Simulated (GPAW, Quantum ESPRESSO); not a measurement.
# Al K ELNES/XANES of AlWO4 (Cmmm) from DFT

Do two independent programs agree on the Al K edge of AlWO4 (Cmmm)? The same cell and functional are run with XSpectra and with GPAW.

Main program and level: Quantum ESPRESSO 7.5; core-hole supercells, plane-wave PAW LDA, without spin-orbit coupling (first program; GPAW 26.7.0 follows as the second).

This is a report of a sequence of runs, with most program output left out.

**1. Set-up**

Symmetry: Cmmm, No. 65, orthorhombic system. Conventional cell: a = 6.343 Å, b = 6.643 Å, c = 2.822 Å, α = 90.00°, β = 90.00°, γ = 90.00°. Nearest to W lie 6 O at 1.91 to 2.01 Å. Al has 6 O at 1.89 Å nearest. Nearest to O lie 1 Al at 1.89 Å and 2 W at 2.01 Å. O has 2 Al at 1.89 Å and 1 W at 1.91 Å nearest. Farther neighbours and most contacts between anions are not listed.

Structure file:

```cif
data_structure
_symmetry_space_group_name_H-M 'P 1'
_symmetry_Int_Tables_number 1
_cell_length_a 4.5928
_cell_length_b 4.5928
_cell_length_c 2.8222
_cell_angle_alpha 90.000
_cell_angle_beta 90.000
_cell_angle_gamma 92.646
_cell_volume 59.47
loop_
_atom_site_label
_atom_site_type_symbol
_atom_site_fract_x
_atom_site_fract_y
_atom_site_fract_z
_atom_site_occupancy
W1 W 0.00000 0.00000 0.50000 1
Al2 Al 0.50000 0.50000 0.00000 1
O3 O 0.21529 0.78471 0.00000 1
O4 O 0.78471 0.21529 0.00000 1
O5 O 0.69830 0.69830 0.50000 1
O6 O 0.30170 0.30170 0.50000 1
```

**2. Ground state of the crystal (Quantum ESPRESSO)**

A plain self-consistent run shows whether there is a gap, which decides the set-up of the core-hole run.

The PAW data sets are made with ld1.x, with reconstruction data.

The input, scf.in:

```
&control
   calculation='scf', prefix='x', pseudo_dir='../pp', outdir='tmp', tprnfor=.true.
/
&system
   ibrav=0, nat=6, ntyp=3, nbnd=25
   ecutwfc=50, ecutrho=410
   occupations='smearing', smearing='mv', degauss=0.015
/
&electrons
   conv_thr=6.0e-08, electron_maxstep=120
   mixing_beta=0.5
/
ATOMIC_SPECIES
W 1.0 W.lda-spn-kjpaw.UPF
Al3 1.0 Al.lda-nl-kjpaw.UPF
O 1.0 O.lda-n-kjpaw.UPF
CELL_PARAMETERS angstrom
  3.17173431 -3.32172528 0.00000000
  3.17173431 3.32172528 0.00000000
  0.00000000 0.00000000 2.82216346
ATOMIC_POSITIONS crystal
W    0.00000000 0.00000000 0.50000000
Al3  0.50000000 0.50000000 0.00000000
O    0.21529261 0.78470739 0.00000000
O    0.78470739 0.21529261 0.00000000
O    0.69829635 0.69829635 0.50000000
O    0.30170365 0.30170365 0.50000000
K_POINTS automatic
6 6 9 0 0 0
```

On the command line:

```bash
$ OMP_NUM_THREADS=1 mpirun --oversubscribe --bind-to none -np 4 pw.x -nk 4 -in scf.in > scf.out
```

It took 25 s on 4 MPI ranks of Arm Neoverse V1, shared host; peak memory 0.14 GiB.

Absorbing atoms carry a label of their own (element plus a letter or digit), as the spectrum program needs them as separate species.

The mesh shows no gap, so the system is treated as a metal and the core electron is put at the Fermi level (neutral cell).

**3. Spectrum without a core hole, Al atom 2 (Quantum ESPRESSO)**

This cheap baseline ignores the attraction of the hole: it shows the absorber's empty states as they are in the ground state.

The absorber has 6 O at 1.89 Å (octahedral, site symmetry mmm).

The input, xspectra.in:

```
&input_xspectra
   calculation='xanes_dipole', edge='K'
   prefix='x', outdir='tmp', xiabs=2, xe0=11.7729
   xonly_plot=.false., x_save_file='xanes.sav'
   xniter=3000, xcheck_conv=20, xerror=0.005
   xcoordcrys=.false., xepsilon(1)=1, xepsilon(2)=0, xepsilon(3)=0
/
&plot
   xnepoint=413, xemin=-10, xemax=45, terminator=.true., cut_occ_states=.true.
   xgamma=0.4
/
&pseudos
   filecore='../Al.wfc'
/
&cut_occ
   cut_desmooth=0.1, cut_stepl=0.05, cut_stepu=0.05, cut_ierror=1e-5
/
7 7 10 0 0 0
```

On the command line:

```bash
$ OMP_NUM_THREADS=1 mpirun --oversubscribe --bind-to none -np 4 xspectra.x -nk 4 -in xspectra.in > xspectra.out
```

The job ended after 3 min (4 MPI ranks; peak memory 0.11 GiB; 12 min of CPU time).

The Al K spectrum, Al atom 2, no core hole (energy from the energy zero of the input (xe0, at the border of filled and empty states); intensity scaled to a mean of 1 over the first 20 eV; the points at xe0, where the cut of filled states can leave a spike, are interpolated; polarised curves are means over the symmetry-equivalent atoms):

```
E (eV)  isotropic  ε ∥ x  ε ∥ y  ε ∥ z
  -2.0       0.02   0.02   0.02   0.02
  -1.4       0.02   0.03   0.02   0.02
  -0.8       0.03   0.04   0.02   0.03
  -0.2       0.06   0.08   0.04   0.05
   0.4       0.11   0.15   0.07   0.11
   1.0       0.14   0.12   0.10   0.19
   1.6       0.08   0.07   0.08   0.09
   2.2       0.06   0.05   0.08   0.05
   2.8       0.05   0.04   0.06   0.05
   3.4       0.06   0.05   0.06   0.06
   4.0       0.08   0.06   0.10   0.09
   4.6       0.16   0.07   0.21   0.19
   5.2       0.26   0.10   0.40   0.27
   5.8       0.28   0.15   0.35   0.33
   6.4       0.26   0.30   0.21   0.27
   7.0       0.37   0.71   0.19   0.21
   7.6       0.53   1.04   0.27   0.27
   8.2       0.53   0.79   0.42   0.37
   8.8       0.52   0.79   0.42   0.35
   9.4       0.58   0.63   0.54   0.55
  10.0       0.86   0.95   0.77   0.85
  10.6       1.05   1.34   0.96   0.84
  11.2       1.26   1.52   1.33   0.92
  11.8       1.87   2.07   2.31   1.22
  12.4       2.80   3.22   3.59   1.59
  13.0       2.81   2.73   3.71   1.99
  13.6       2.67   1.83   2.73   3.45
  14.2       2.90   1.47   1.85   5.37
  14.8       2.41   1.50   1.26   4.46
  15.4       1.80   1.64   1.19   2.56
  16.0       1.35   1.56   1.32   1.17
  16.6       1.32   1.52   1.70   0.73
  17.2       1.19   1.31   1.61   0.64
  17.8       1.12   1.26   1.40   0.69
  18.4       1.28   1.49   1.48   0.87
  19.0       1.33   1.32   1.59   1.07
  19.6       1.18   1.02   1.33   1.20
  20.2       1.11   0.74   0.94   1.64
  20.8       1.01   0.63   0.84   1.56
  21.4       0.75   0.64   0.71   0.91
  22.0       0.71   0.71   0.60   0.81
  22.6       0.64   0.80   0.47   0.64
  23.2       0.55   0.80   0.42   0.43
  23.8       0.48   0.60   0.44   0.39
  24.4       0.47   0.55   0.45   0.41
  25.0       0.44   0.53   0.42   0.36
  25.6       0.45   0.50   0.46   0.41
  26.2       0.55   0.55   0.54   0.56
  26.8       0.57   0.59   0.54   0.58
  27.4       0.56   0.59   0.54   0.54
  28.0       0.57   0.53   0.63   0.54
  28.6       0.67   0.60   0.89   0.54
  29.2       0.83   0.70   1.11   0.68
  29.8       0.92   0.81   1.19   0.77
  30.4       1.07   1.12   1.22   0.87
  31.0       1.06   1.13   1.08   0.96
  31.6       1.11   1.20   0.92   1.20
```

Main maxima below 24 eV (height): 0.8 eV (0.14), 12.7 eV (2.92), 14.0 eV (2.92) and 18.7 eV (1.37). A K edge sees empty p states on the absorber.

**4. Another broadening**

The final state's lifetime shortens with energy, so measured features broaden above the edge; the saved Lanczos coefficients are redrawn with a width that grows.

The input, xspectra_plot.in:

```
&input_xspectra
   calculation='xanes_dipole', edge='K'
   prefix='x', outdir='tmp', xiabs=2, xe0=11.7729
   xonly_plot=.true., x_save_file='xanes.sav'
   xniter=3000, xcheck_conv=20, xerror=0.005
   xcoordcrys=.false., xepsilon(1)=1, xepsilon(2)=0, xepsilon(3)=0
/
&plot
   xnepoint=413, xemin=-10, xemax=45, terminator=.true., cut_occ_states=.true.
   gamma_mode='variable', gamma_energy(1)=4, gamma_energy(2)=25, gamma_value(1)=0.3, gamma_value(2)=2.5
/
&pseudos
   filecore='../Al.wfc'
/
&cut_occ
   cut_desmooth=0.1, cut_stepl=0.05, cut_stepu=0.05, cut_ierror=1e-5
/
7 7 10 0 0 0
```

On the command line:

```bash
$ OMP_NUM_THREADS=1 xspectra.x -in xspectra_plot.in > xspectra_plot.out
```

It took 17 s on 1 MPI rank; peak memory 0.06 GiB.

With a Lorentzian half width 0.3 eV up to 4 eV, rising linearly to 2.5 eV at 25 eV, the maxima are 0.8 eV (0.17) and 13.4 eV (2.40).

**5. Supercell without a hole, the energy reference (Quantum ESPRESSO)**

The photon energy needs a difference of total energies, so the cell and mesh of the coming hole run are first run without a hole.

The input, scf.in:

```
&control
   calculation='scf', prefix='x', pseudo_dir='../pp', outdir='tmp', tprnfor=.true.
/
&system
   ibrav=0, nat=30, ntyp=3, nbnd=127
   ecutwfc=50, ecutrho=410
   occupations='smearing', smearing='mv', degauss=0.015
/
&electrons
   conv_thr=3.0e-07, electron_maxstep=120
   mixing_beta=0.5
/
ATOMIC_SPECIES
W 1.0 W.lda-spn-kjpaw.UPF
Al 1.0 Al.lda-nl-kjpaw.UPF
O 1.0 O.lda-n-kjpaw.UPF
CELL_PARAMETERS angstrom
  0.00000000 6.64345056 0.00000000
  -6.34346862 0.00000000 2.82216346
  3.17173431 -3.32172528 5.64432692
ATOMIC_POSITIONS crystal
W    0.10000000 0.10000000 0.20000000
W    0.30000000 0.30000000 0.60000000
W    0.70000000 0.70000000 0.40000000
W    0.50000000 0.50000000 0.00000000
W    0.90000000 0.90000000 0.80000000
Al   0.10000000 0.60000000 0.20000000
Al   0.30000000 0.80000000 0.60000000
Al   0.70000000 0.20000000 0.40000000
[... 18 atom lines left out ...]
O    0.36034073 0.05863708 0.72068146
O    0.76034073 0.45863708 0.52068146
O    0.56034073 0.25863708 0.12068146
O    0.96034073 0.65863708 0.92068146
K_POINTS automatic
4 4 4 0 0 0
```

On the command line:

```bash
$ OMP_NUM_THREADS=1 mpirun --oversubscribe --bind-to none -np 4 pw.x -nk 4 -in scf.in > scf.out
```

Elapsed: 9.3 min, on 4 MPI ranks; peak memory 0.61 GiB.

Reference energy: -2268748.832 eV with the cores included.

**6. The atom with a core hole (Quantum ESPRESSO)**

The frozen core must hold the hole, so the absorber gets a data set of its own.

The input, Al.lda-nl-kjpaw-1sch.ld1.in:

```
&input
   title='Al', zed=13., rel=1, iswitch=3, dft='PZ',
   config='1s1 2s2 2p6 3s2 3p2 3d-1'
/
&inputp
   file_pseudopw='Al.lda-nl-kjpaw-1sch.UPF', author='',
   lpaw=.true.,
   pseudotype=3,
   lloc=2,
   which_augfun='PSQ',
   rmatch_augfun_nc=.true.,
   nlcc=.true.,
   new_core_ps=.true.,
   rcore=1.8,
   tm=.true.,
   zval=4,
   lgipaw_reconstruction=.true., use_paw_as_gipaw=.true.
/
5
3S  1  0  2.00  0.00  1.50  1.90  0.0
3S  1  0  0.00  6.00  1.50  1.90  0.0
3P  2  1  2.00  0.00  1.50  1.90  0.0
3P  2  1  0.00  3.50  1.50  1.90  0.0
3D  3  2  0.00  1.00  1.90  1.90  0.0
```

On the command line:

```bash
$ ld1.x < Al.lda-nl-kjpaw-1sch.ld1.in > Al.lda-nl-kjpaw-1sch.ld1.out
```

The job ended after 0.69 s (1 MPI rank; peak memory 0.12 GiB).

Removing the core electron and adding it to the valence shell costs the free atom 1565.2 eV.

**7. Supercell with XCH, Al atom 2 (Quantum ESPRESSO)**

The holes are 6.6 Å apart. The excited electron is kept in the cell, where it fills the lowest empty states and screens the hole.

scf.in: that of step 5 with these lines changed.

```diff
@@ -4,3 +4,3 @@
 &system
-   ibrav=0, nat=30, ntyp=3, nbnd=127
+   ibrav=0, nat=30, ntyp=4, nbnd=127
    ecutwfc=50, ecutrho=410
@@ -14,2 +14,3 @@
 W 1.0 W.lda-spn-kjpaw.UPF
+Al0 1.0 Al.lda-nl-kjpaw-1sch.UPF
 Al 1.0 Al.lda-nl-kjpaw.UPF
@@ -26,3 +27,3 @@
 W    0.90000000 0.90000000 0.80000000
-Al   0.10000000 0.60000000 0.20000000
+Al0  0.10000000 0.60000000 0.20000000
 Al   0.30000000 0.80000000 0.60000000
```

On the command line:

```bash
$ OMP_NUM_THREADS=1 mpirun --oversubscribe --bind-to none -np 4 pw.x -nk 4 -in scf.in > scf.out
```

The job ended after 9.4 min (4 MPI ranks; peak memory 0.62 GiB).

Energy with the hole: -2267183.854 eV, cores included.

**8. Spectrum with XCH, Al atom 2 (Quantum ESPRESSO)**

The Lanczos recursion gives the spectrum without computing empty bands; each polarisation needs a run of its own on the full k mesh. xe0 is set between filled and empty states, and states below it are cut, here at the Fermi level, which holds the excited electron. The file of filecore holds the core orbital, taken from the hole-free data set.

xspectra.in: that of step 3 with these lines changed.

```diff
@@ -2,3 +2,3 @@
    calculation='xanes_dipole', edge='K'
-   prefix='x', outdir='tmp', xiabs=2, xe0=11.7729
+   prefix='x', outdir='tmp', xiabs=2, xe0=12.115
    xonly_plot=.false., x_save_file='xanes.sav'
@@ -17,2 +17,2 @@
 /
-7 7 10 0 0 0
+5 5 5 0 0 0
```

xspectra_1.in, as its differences from xspectra.in of step 8:

```diff
@@ -5,3 +5,3 @@
    xniter=3000, xcheck_conv=20, xerror=0.005
-   xcoordcrys=.false., xepsilon(1)=1, xepsilon(2)=0, xepsilon(3)=0
+   xcoordcrys=.false., xepsilon(1)=0, xepsilon(2)=1, xepsilon(3)=0
 /
```

xspectra_2.in, as its differences from xspectra_1.in of step 8:

```diff
@@ -5,3 +5,3 @@
    xniter=3000, xcheck_conv=20, xerror=0.005
-   xcoordcrys=.false., xepsilon(1)=0, xepsilon(2)=1, xepsilon(3)=0
+   xcoordcrys=.false., xepsilon(1)=0, xepsilon(2)=0, xepsilon(3)=1
 /
```

On the command line:

```bash
$ OMP_NUM_THREADS=1 mpirun --oversubscribe --bind-to none -np 4 xspectra.x -nk 4 -in xspectra.in > xspectra.out
```

Elapsed: 23 min, on 4 MPI ranks; peak memory 0.34 GiB; 1.5 h of CPU time.

The Al K spectrum, Al atom 2, excited-electron core hole (neutral cell) (energy from the energy zero of the input (xe0, at the border of filled and empty states); intensity scaled to a mean of 1 over the first 20 eV; the points at xe0, where the cut of filled states can leave a spike, are interpolated; polarised curves are means over the symmetry-equivalent atoms):

```
E (eV)  isotropic  ε ∥ x  ε ∥ y  ε ∥ z
  -2.0       0.03   0.03   0.03   0.03
  -1.0       0.04   0.05   0.04   0.05
   0.0       0.13   0.15   0.09   0.14
   1.0       0.18   0.16   0.14   0.24
   2.0       0.11   0.10   0.14   0.10
   3.0       0.14   0.12   0.15   0.14
   4.0       0.36   0.23   0.44   0.41
   5.0       0.94   0.63   1.22   0.96
   6.0       1.78   3.68   0.75   0.91
   7.0       1.40   1.87   1.28   1.07
   8.0       2.16   1.47   2.71   2.30
   9.0       3.09   2.11   3.58   3.58
  10.0       2.37   2.10   2.55   2.46
  11.0       1.73   1.52   1.47   2.21
  12.0       1.21   0.80   0.82   2.01
  13.0       0.74   0.55   0.59   1.07
  14.0       0.54   0.63   0.49   0.50
  15.0       0.57   0.82   0.58   0.30
  16.0       0.61   0.73   0.89   0.21
  17.0       0.49   0.60   0.62   0.26
  18.0       0.63   0.63   0.69   0.55
  19.0       0.55   0.46   0.50   0.69
  20.0       0.48   0.33   0.36   0.74
  21.0       0.38   0.43   0.35   0.37
  22.0       0.36   0.52   0.29   0.29
  23.0       0.30   0.40   0.28   0.23
  24.0       0.31   0.34   0.33   0.26
  25.0       0.36   0.40   0.38   0.30
  26.0       0.47   0.45   0.49   0.46
  27.0       0.52   0.52   0.56   0.48
  28.0       0.68   0.61   0.92   0.52
  29.0       0.83   0.76   1.00   0.74
  30.0       0.87   1.04   0.72   0.84
  31.0       0.74   0.81   0.60   0.83
  32.0       0.62   0.66   0.54   0.65
```

Main maxima below 24 eV (height): 0.7 eV (0.20), 6.3 eV (2.11), 8.7 eV (3.33), 16.0 eV (0.61) and 18.2 eV (0.63). 

The total-energy difference is 1564.98 eV. One term is added: -13.88 eV, since the hole is spin-paired here and a spin-polarised one costs that much less in the free atom (computed apart). The photon energy is then 1551.10 eV. The tabulated edge of the element is 1559 eV. The functional leaves an error in such absolute values: in the free atom LDA prices this hole 7.2 eV below PBE (computed apart), and PBE is itself good to a few eV.

**9. Another broadening**

xspectra_plot.in: that of step 4 with these lines changed.

```diff
@@ -2,3 +2,3 @@
    calculation='xanes_dipole', edge='K'
-   prefix='x', outdir='tmp', xiabs=2, xe0=11.7729
+   prefix='x', outdir='tmp', xiabs=2, xe0=12.115
    xonly_plot=.true., x_save_file='xanes.sav'
@@ -17,2 +17,2 @@
 /
-7 7 10 0 0 0
+5 5 5 0 0 0
```

On the command line:

```bash
$ OMP_NUM_THREADS=1 xspectra.x -in xspectra_plot.in > xspectra_plot.out
```

Wall time 7.3 s (1 MPI rank); peak memory 0.05 GiB.

With a Lorentzian half width 0.3 eV up to 4 eV, rising linearly to 2.5 eV at 25 eV, the maxima are 0.7 eV (0.21), 6.3 eV (1.93) and 8.8 eV (2.65).

**10. The field without a hole (GPAW)**

The second program starts from its own ground state, on the same cell and functional.

The input, scf.py:

```python
import numpy as np
from ase import Atoms
from ase.parallel import parprint, paropen
from gpaw import GPAW, PW, FermiDirac, Mixer, MixerDif, setup_paths
from gpaw.test import gen
setup_paths.insert(0, '.')
gen('Al', name='nch1s', xcname='LDA', corehole=(1, 0, 0), write_xml=True)
from gpaw.mpi import world
world.barrier()

atoms = Atoms('WAlO4',
    cell=[[3.17173431, -3.32172528, 0],
     [3.17173431, 3.32172528, 0],
     [0, 0, 2.82216346]],
    scaled_positions=[[0, 0, 0.5],
     [0.5, 0.5, 0],
     [0.21529261, 0.78470739, 0],
     [0.78470739, 0.21529261, 0],
     [0.69829635, 0.69829635, 0.5],
     [0.30170365, 0.30170365, 0.5]],
    pbc=True)
atoms.calc = calc = GPAW(legacy_gpaw=True, mode=PW(500, force_complex_dtype=True), xc='LDA', setups={1: 'nch1s'},
    kpts={'size': (6, 6, 9), 'gamma': True}, occupations=FermiDirac(0.05),
    charge=0, mixer=Mixer(0.1, 5, 50), maxiter=150,
    convergence={'density': 0.0001, 'eigenstates': 1e-6}, txt='scf.txt')
energy = atoms.get_potential_energy() + calc.get_reference_energy()
ef = calc.get_fermi_level()
out = dict(energy=energy, fermi=ef, forces=atoms.get_forces().tolist())
parprint(f'all-electron energy {energy:.4f} eV, Fermi level {ef:.4f} eV')
ev = np.array([[calc.get_eigenvalues(k, s) for k in range(len(calc.get_ibz_k_points()))] for s in range(calc.get_number_of_spins())])
out['homo'], out['lumo'], out['counts'] = ev[ev < ef].max(), ev[ev > ef].min(), sorted(set((ev < ef).sum((0, 2)).tolist()))
out['filled'] = (ev[:, 0] < ef).sum(1).tolist()
import json
with paropen('out.json', 'w') as f:
    json.dump(out, f)
```

On the command line:

```bash
$ OMP_NUM_THREADS=1 mpirun -n 4 gpaw python scf.py
```

The mesh shows no gap, so the system is treated as a metal and the core electron is put at the Fermi level (neutral cell).

[end of part 1 of 3]

[Logs are printed without paths, hosts, clocks, repeated set-up lines and the standing remarks that a program may print on its own settings, such as how far it seeks lower states.]

[Hosts, paths, dates, database ids (printed as entryN), source tags and the programs' standing remarks are cut or masked in the printed files.]

[Lists of maxima count a maximum above −3 eV only where it reaches 4 % of the highest in the window and stands out from its surroundings by 2 % of it (1.5 % where it reaches 55 %); shoulders and weaker maxima are passed over, and of the rest the first, up to two pre-edge ones and the few strongest are named.]
